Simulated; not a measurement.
# Simulated XPS, UPS and emission spectra of H6C2SO, part 3 of 3

Wanted: projected DOS of H6C2SO, weighted into photoemission and X-ray emission spectra, at several levels of theory.

DFT, r2SCAN, plane-wave PAW, default files, scalar-relativistic (the session's first sound run).

So far. Step 2 (The base run): At this level the gap is 4.69 eV on the path. Step 3 (With PBEsol): At this level the gap is 4.16 eV on the path.

## 4. Other settings

This step: DFT, r2SCAN, plane-wave PAW, default files, scalar-relativistic; changed: scf.eigensolver.kind = "davidson", basis.precision = "f64", scf.lower_state_search = "off".

Some settings are changed to see whether the read-outs move.

input.yaml reads:

```yaml
crystal:
  lattice:
    - [5.239, 0.0, 0.0]
    - [0.0, 6.7581, 0.0]
    - [-0.9440546287, 0.0, 11.2299886473]
  atoms:
    - { symbol: S, position: [0.1799, 0.3466, 0.6936] }
    - { symbol: S, position: [0.8201, 0.8466, 0.8064] }
    - { symbol: S, position: [0.8201, 0.6534, 0.3064] }
    - { symbol: S, position: [0.1799, 0.1534, 0.1936] }
    - { symbol: O, position: [0.8964, 0.3669, 0.66757] }
    - { symbol: O, position: [0.1036, 0.8669, 0.83243] }
    - { symbol: O, position: [0.1036, 0.6331, 0.33243] }
    - { symbol: O, position: [0.8964, 0.1331, 0.16757] }
    - { symbol: C, position: [0.2937, 0.17095, 0.59175] }
    - { symbol: C, position: [0.7063, 0.67095, 0.90825] }
    - { symbol: C, position: [0.7063, 0.82905, 0.40825] }
    - { symbol: C, position: [0.2937, 0.32905, 0.09175] }
    - { symbol: C, position: [0.3174, 0.56637, 0.62695] }
    - { symbol: C, position: [0.6826, 0.06637, 0.87305] }
    - { symbol: C, position: [0.6826, 0.43363, 0.37305] }
    - { symbol: C, position: [0.3174, 0.93363, 0.12695] }
    - { symbol: H, position: [0.4992, 0.17417, 0.59989] }
    - { symbol: H, position: [0.5008, 0.67417, 0.90011] }
    - { symbol: H, position: [0.5008, 0.82583, 0.40011] }
    - { symbol: H, position: [0.4992, 0.32583, 0.09989] }
    - { symbol: H, position: [0.2175, 0.03024, 0.62154] }
    - { symbol: H, position: [0.7825, 0.53024, 0.87846] }
    - { symbol: H, position: [0.7825, 0.96976, 0.37846] }
    - { symbol: H, position: [0.2175, 0.46976, 0.12154] }
    - { symbol: H, position: [0.2133, 0.20745, 0.50228] }
    - { symbol: H, position: [0.7867, 0.70745, 0.99772] }
    - { symbol: H, position: [0.7867, 0.79255, 0.49772] }
    - { symbol: H, position: [0.2133, 0.29255, 0.00228] }
    - { symbol: H, position: [0.5219, 0.54672, 0.63624] }
    - { symbol: H, position: [0.4781, 0.04672, 0.86376] }
    - { symbol: H, position: [0.4781, 0.45328, 0.36376] }
    - { symbol: H, position: [0.5219, 0.95328, 0.13624] }
    - { symbol: H, position: [0.2558, 0.68948, 0.67796] }
    - { symbol: H, position: [0.7442, 0.18948, 0.82204] }
    - { symbol: H, position: [0.7442, 0.31052, 0.32204] }
    - { symbol: H, position: [0.2558, 0.81052, 0.17796] }
    - { symbol: H, position: [0.2376, 0.57372, 0.53554] }
    - { symbol: H, position: [0.7624, 0.07372, 0.96446] }
    - { symbol: H, position: [0.7624, 0.42628, 0.46446] }
    - { symbol: H, position: [0.2376, 0.92628, 0.03554] }
kpoints:
  mp_grid: { grid: [4, 4, 2] }
scf:
  occupations: { method: fermi_dirac, width: 0.02 }
  n_extra_bands: 40
  eigensolver: { kind: davidson }
  lower_state_search: "off"
hamiltonian:
  xc: r2scan
  pseudopotentials: { kind: paw }
output:
  forces: true
  stress: true
  dos:
    projected:
      site_lists:
        S: [0, 1, 2, 3]
        O: [4, 5, 6, 7]
        C: [8, 9, 10, 11, 12, 13, 14, 15]
        H: [16, 17, 18, 19, 20, 21, 22, 23, 24, 25, 26, 27, 28, 29, 30, 31, 32, 33, 34, 35, 36, 37, 38, 39]
    de: 0.05
    e_range: [-28, 12]
    nscf_kmesh: { grid: [8, 6, 4] }
basis:
  precision: f64
```

The run is started by

```sh
dft run input.yaml --threads 4 --pin off --max-ram 12288MiB --backend cpu --events-out ev --progress --plain --runs-dir out
```

Numbers of over 12 decimals in the logs are rounded to 6 here.

What it wrote:

```text
[...]
Crystal: 40 atoms, lattice volume = 397.605 Å³
Basis set: ecut = 500 eV, 10123 PW (Γ), exchange–correlation on 160×200×360 points (64 copies of the dense FFT grid, shifted against one another)
Bands: 92, of which v1, the nominal top of the filled ones, is band 52 counted from 1 (51 counted from 0)
Symmetry: 4 space group operations
[...]
k-points: 18 of 32
[...]
SCF iter   1: F=-8294.262561 eV  HF=-8295.257836 eV  |F-HF|=9.95e-1  |Δ(HF+E_count)|=         —  Δρ=1.00e-2  dr2=4.81e-1  dr2_τ=2.49e0  ethr=1.77e-3  ⟨swp⟩=12.4  Hψ=9075  notcnv=0
[...]
SCF iter   8: F=-8294.531459 eV  HF=-8294.531459 eV  |F-HF|=1.11e-8  |Δ(HF+E_count)|=   2.64e-7  Δρ=2.06e-6  dr2=1.85e-8  dr2_τ=2.46e-9  ethr=2.91e-10  ⟨swp⟩=3.0  Hψ=3320  notcnv=0
SCF 1 converged in 8 iterations: F = -8294.531459 eV  dr2 = 1.85e-8
  Residual-converged pass: ⟨swp⟩=3.0  Hψ=2991  notcnv=0  max |occ|·‖R‖ = 5.9e-6 eV (tolerance 6.7e-6 eV)  dr2=1.90e-8  dr2_τ=2.53e-9  dr2_onsite=2.81e-10  max |Δocc| = 0.0e0
[...]
SCF converged after 8 iterations
Free energy (F): -8294.531459 eV
[...]
Internal energy: -8294.531459 eV  (E = F + TS)
E sigma→0 (E₀):  -8294.531459 eV
Fermi energy:    2.751904 eV
[...]
--- Forces (eV/Å), atoms counted from 1 ---
  atom   1  S      0.81859426     1.04774380    -0.02119095
  atom   2  S     -0.81859426     1.04774380     0.02119095
  atom   3  S     -0.81859426    -1.04774380     0.02119095
  atom   4  S      0.81859426    -1.04774380    -0.02119095
  atom   5  O     -0.54312853    -0.16877627    -0.13130035
  atom   6  O      0.54312853    -0.16877627     0.13130035
  atom   7  O      0.54312853     0.16877627     0.13130035
  atom   8  O     -0.54312853     0.16877627    -0.13130035
  atom   9  C     -1.00767187    -0.33388211     0.12668320
  atom  10  C      1.00767187    -0.33388211    -0.12668320
  atom  11  C      1.00767187     0.33388211    -0.12668320
  atom  12  C     -1.00767187     0.33388211     0.12668320
  atom  13  C     -0.59585992    -0.95266207     0.47053228
  atom  14  C      0.59585992    -0.95266207    -0.47053228
  atom  15  C      0.59585992     0.95266207    -0.47053228
  atom  16  C     -0.59585992     0.95266207     0.47053228
  atom  17  H      0.56813948    -0.04382149     0.05006888
  atom  18  H     -0.56813948    -0.04382149    -0.05006888
  atom  19  H     -0.56813948     0.04382149    -0.05006888
  atom  20  H      0.56813948     0.04382149     0.05006888
  atom  21  H      0.27575383    -0.00363980    -0.21218473
  atom  22  H     -0.27575383    -0.00363980     0.21218473
  atom  23  H     -0.27575383     0.00363980     0.21218473
  atom  24  H      0.27575383     0.00363980    -0.21218473
  atom  25  H      0.06239519    -0.00414492    -0.10750752
  atom  26  H     -0.06239519    -0.00414492     0.10750752
  atom  27  H     -0.06239519     0.00414492     0.10750752
  atom  28  H      0.06239519     0.00414492    -0.10750752
  atom  29  H      0.45909352     0.09158607    -0.03962507
  atom  30  H     -0.45909352     0.09158607     0.03962507
  atom  31  H     -0.45909352    -0.09158607     0.03962507
  atom  32  H      0.45909352    -0.09158607    -0.03962507
  atom  33  H     -0.02305328     0.35621376     0.26810017
  atom  34  H      0.02305328     0.35621376    -0.26810017
  atom  35  H      0.02305328    -0.35621376    -0.26810017
  atom  36  H     -0.02305328    -0.35621376     0.26810017
  atom  37  H      0.01098763     0.02008212    -0.37978054
  atom  38  H     -0.01098763     0.02008212     0.37978054
  atom  39  H     -0.01098763    -0.02008212     0.37978054
  atom  40  H      0.01098763    -0.02008212    -0.37978054
  max |Σ_I F_I| component: 3.30e-16 eV/Å
--- Stress (GPa, compression-positive) ---
        2.751176       0.000000       0.854704
        0.000000       0.284074      -0.000000
        0.854702      -0.000000       1.080959
  P = ⅓ Tr σ = 1.3721 GPa (13.721 kbar)
--- Band table (eV; the first three rows and the last of 18) ---
  k-point 0: bands = [... 48 lower, -0.2804, 0.0485, 0.3251, 0.3871, 5.0760, 5.6593, 5.6782, 6.0130, ... 36 higher]
  k-point 1: bands = [... 48 lower, -0.1392, -0.1392, 0.3735, 0.3735, 5.3081, 5.3081, 6.0610, 6.0610, ... 36 higher]
  k-point 2: bands = [... 48 lower, -0.2006, 0.0249, 0.3283, 0.3740, 5.2819, 5.5644, 5.5655, 6.0988, ... 36 higher]
  k-point 17: bands = [... 48 lower, -0.0145, -0.0145, 0.3080, 0.3080, 5.6902, 5.6902, 5.9155, 5.9155, ... 36 higher]
```

Wall time 88 s (4 threads of Intel Xeon Platinum 8259CL at 2.50GHz (Skylake/Cascade Lake), shared host); peak memory 2.7 GiB.

A gap read on the k-mesh alone can miss the band edges.

Numbers from this step:

- free energy: -8294.5315 eV
- Fermi energy: 2.752 eV
- pressure: 1.372 GPa
- gap on the k-mesh: 4.689 eV
- share of occupied states in no projected shell: 0.0152 of the occupied states in the window

The DOS has structure finer than the step of the table below, so its rows give means over 2 eV, whole bins alone (the curve runs from -22.8 to 10.7 eV). Peaks (eV: height): total -21.3: 79.6, -15.0: 44.1, -12.9: 39.5, 0.0: 33.4; C 2p -6.3: 12.6, -6.1: 12.0, -5.7: 12.6, -4.9: 14.9; O 2p -3.3: 9.40, -1.4: 17.9, -0.4: 10.2, 0.0: 16.7; H 1s -15.0: 8.23, -12.9: 13.2, -6.3: 6.33, -4.9: 8.41; S 3p -21.3: 7.42, -3.3: 6.88, 0.0: 8.26, 5.8: 6.37.

The DOS by E, zero at the valence-band maximum; means over each step; 7 of 8 lines; values in states/eV/cell:

| E (eV) | total | C 2p | O 2p | H 1s | S 3p | C 2s | S 3s |
| --- | --- | --- | --- | --- | --- | --- | --- |
| -18 | 0 | 0 | 0 | 0 | 0 | 0 | 0 |
| -16 | 2.95 | 0.125 | 0.0118 | 0.569 | 0.359 | 1.04 | 0.448 |
| -14 | 2.53 | 0.0545 | 0.00928 | 0.681 | 0.289 | 1.16 | 0.164 |
| -12 | 2.53 | 0.0133 | 0.00880 | 0.840 | 0.271 | 1.35 | 0.00402 |
| -10 | 4.00 | 0.683 | 0.300 | 0.786 | 0.123 | 0.596 | 1.08 |
| -8 | 0 | 0 | 0 | 0 | 0 | 0 | 0 |
| -6 | 14.9 | 6.80 | 1.72 | 3.42 | 2.28 | 0.0950 | 0.0292 |
| -4 | 13.1 | 4.90 | 2.90 | 2.82 | 1.94 | 0.0219 | 0.141 |
| -2 | 4.00 | 0.863 | 2.76 | 0.115 | 0.0516 | 0.0659 | 0.00527 |
| 0 | 4.00 | 0.415 | 2.05 | 0.167 | 0.932 | 0.0473 | 0.237 |
| 2 | 0 | 0 | 0 | 0 | 0 | 0 | 0 |
| 4 | 0.246 | 0.0341 | 0.0161 | 0.0323 | 0.0984 | 0.00740 | 3.6e-4 |
| 6 | 11.0 | 1.87 | 0.759 | 1.38 | 3.22 | 0.767 | 0.354 |
| 8 | 10.3 | 1.81 | 0.283 | 2.73 | 0.711 | 0.504 | 0.308 |

Simulated valence spectra by photon energy, shown to 13 eV, since a deeper line would dwarf them at some energies; the 100 % can be that line's tail at the edge; this run's widths, added to any smearing of the DOS itself: Gaussian 0.45 eV, Lorentzian 0.2 eV. Table of intensity by binding energy, zero at the valence-band maximum; values in % of the maximum within 13 eV:

| binding energy (eV) | 21.2 eV | 150 eV | 1486.7 eV | 5950 eV | 9251.7 eV |
| --- | --- | --- | --- | --- | --- |
| -1.0 | 1.40 | 2.51 | 0.935 | 0.582 | 0.539 |
| -0.5 | 4.67 | 8.96 | 3.54 | 2.28 | 2.13 |
| 0.0 | 32.2 | 64.0 | 26.1 | 17.0 | 16.0 |
| 0.5 | 33.1 | 65.1 | 25.2 | 16.2 | 15.2 |
| 1.0 | 23.9 | 39.9 | 7.93 | 3.45 | 2.99 |
| 1.5 | 58.3 | 93.9 | 13.8 | 3.92 | 2.96 |
| 2.0 | 10.9 | 17.1 | 3.15 | 1.18 | 0.967 |
| 2.5 | 5.09 | 7.43 | 2.37 | 1.21 | 1.06 |
| 3.0 | 22.7 | 35.3 | 14.2 | 7.84 | 6.96 |
| 3.5 | 54.2 | 79.4 | 31.6 | 17.0 | 15.0 |
| 4.0 | 59.4 | 55.1 | 17.3 | 7.43 | 6.05 |
| 4.5 | 76.0 | 77.1 | 25.3 | 11.5 | 9.39 |
| 5.0 | 83.8 | 65.6 | 19.1 | 8.68 | 7.16 |
| 5.5 | 56.8 | 55.3 | 20.7 | 9.21 | 7.42 |
| 6.0 | 97.6 | 94.4 | 37.5 | 16.0 | 12.6 |
| 6.5 | 79.5 | 74.5 | 28.8 | 12.6 | 10.1 |
| 7.0 | 16.7 | 15.8 | 6.31 | 2.98 | 2.47 |
| 7.5 | 3.49 | 3.81 | 1.86 | 1.13 | 1.02 |
| 8.0 | 1.77 | 2.45 | 1.59 | 1.21 | 1.14 |
| 8.5 | 1.12 | 2.46 | 2.21 | 1.95 | 1.90 |
| 9.0 | - | 4.89 | 5.89 | 5.68 | 5.64 |
| 9.5 | - | 40.2 | 55.1 | 54.9 | 54.8 |
| 10.0 | - | 59.0 | 81.8 | 82.0 | 82.0 |
| 10.5 | - | 9.94 | 13.3 | 13.2 | 13.2 |
| 11.0 | - | 2.63 | 2.99 | 2.75 | 2.71 |
| 11.5 | - | 2.10 | 2.01 | 1.63 | 1.57 |
| 12.0 | - | 3.16 | 2.59 | 1.77 | 1.62 |
| 12.5 | - | 17.7 | 12.8 | 7.33 | 6.31 |

Spectra as before, but with a recipe of its own (widths, and in some runs the light), which changes peak heights and what is resolved: Gaussian 0.45 eV, Lorentzian 0.2 eV plus 0 times the binding energy, unpolarised light, analyser at 60°, Fermi edge at 300 K; some photon energies differ too.

Side by side:

| quantity | this run | base run | difference |
| --- | --- | --- | --- |
| gap on the k-mesh (eV) | 4.6889 | 4.6890 | -1.6e-5 |

The gap on the k-mesh moves by 0.00 eV at most against the base run, and the converged energy is the same to the last digits.

## 5. What came out

```json
{
  "least gap on the mesh and the path": "4.69 eV",
  "strongest listed peak within 13 eV of the zero, at 1486.7 eV": "9.8 eV binding, mostly S 3s",
  "strongest listed peak within 13 eV of the zero, at 21.2 eV": "6.1 eV binding, mostly C 2p",
  "r²SCAN (2.2 min on 4 threads)": "gap 4.69 eV, highest Al Kα peak within 13 eV at 9.8 eV (S 3s)",
  "PBEsol (66 s on 4 threads)": "gap 4.16 eV, highest Al Kα peak within 13 eV at 9.3 eV (S 3s)",
  "other settings (88 s on 4 threads)": "gap 4.69 eV, highest Al Kα peak within 13 eV at 9.8 eV (S 3s)"
}
```

H6C2SO is an insulator or semiconductor at the base level (gap 4.69 eV), and its valence spectrum changes with photon energy as the shells' cross sections do. At 1486.7 eV the valence spectrum has its highest listed peaks within 13 eV at 0.2 eV (mixed, S 3s leading), 3.4 eV (mixed, S 3p leading), 6.1 eV (S 3p), 9.8 eV (S 3s) and 13.0 eV (C 2s), and the deeper O 2s line at 21.3 eV is higher still. The shell named is the one with most of the intensity, cross sections included, not always the one with most states there. In the main run, from 1486.7 eV towards hard X-rays the S 3s share grows by 22 points, as its cross section falls more slowly with photon energy than those of the shells it gains on. With PBEsol, the gap on the path moves from 4.69 to 4.16 eV. At 21.2 eV the area is led by C 2p (45 %), at 8047.8 eV by S 3s (54 %), a shell that the model's window at 21.2 eV leaves out. These are Kohn–Sham levels; self-energy shifts and satellites are missing. Each run has its own recipe for the spectra (widths, photon energies, in some runs the light), so peak heights and places can differ between runs for that reason too. Semilocal Kohn–Sham gaps are too small as a rule. Runs of this task that aren't shown: a run on the same cell and settings as one shown.

[Logs are printed without paths, hosts, clocks, repeated set-up lines and the standing remarks that a program may print on its own settings, such as how far it seeks lower states.]

[Hosts, paths, dates, database ids (printed as entryN), source tags and the programs' standing remarks are cut or masked in the printed files.]

[Maps of the electrostatic potential energy from the program leave out the sawtooth potential of an applied field or a dipole correction, so their vacuum need not be flat; work functions include it.]

[Peak lists hold at most the 14 tallest peaks of each spectrum; further lines can be left out.]
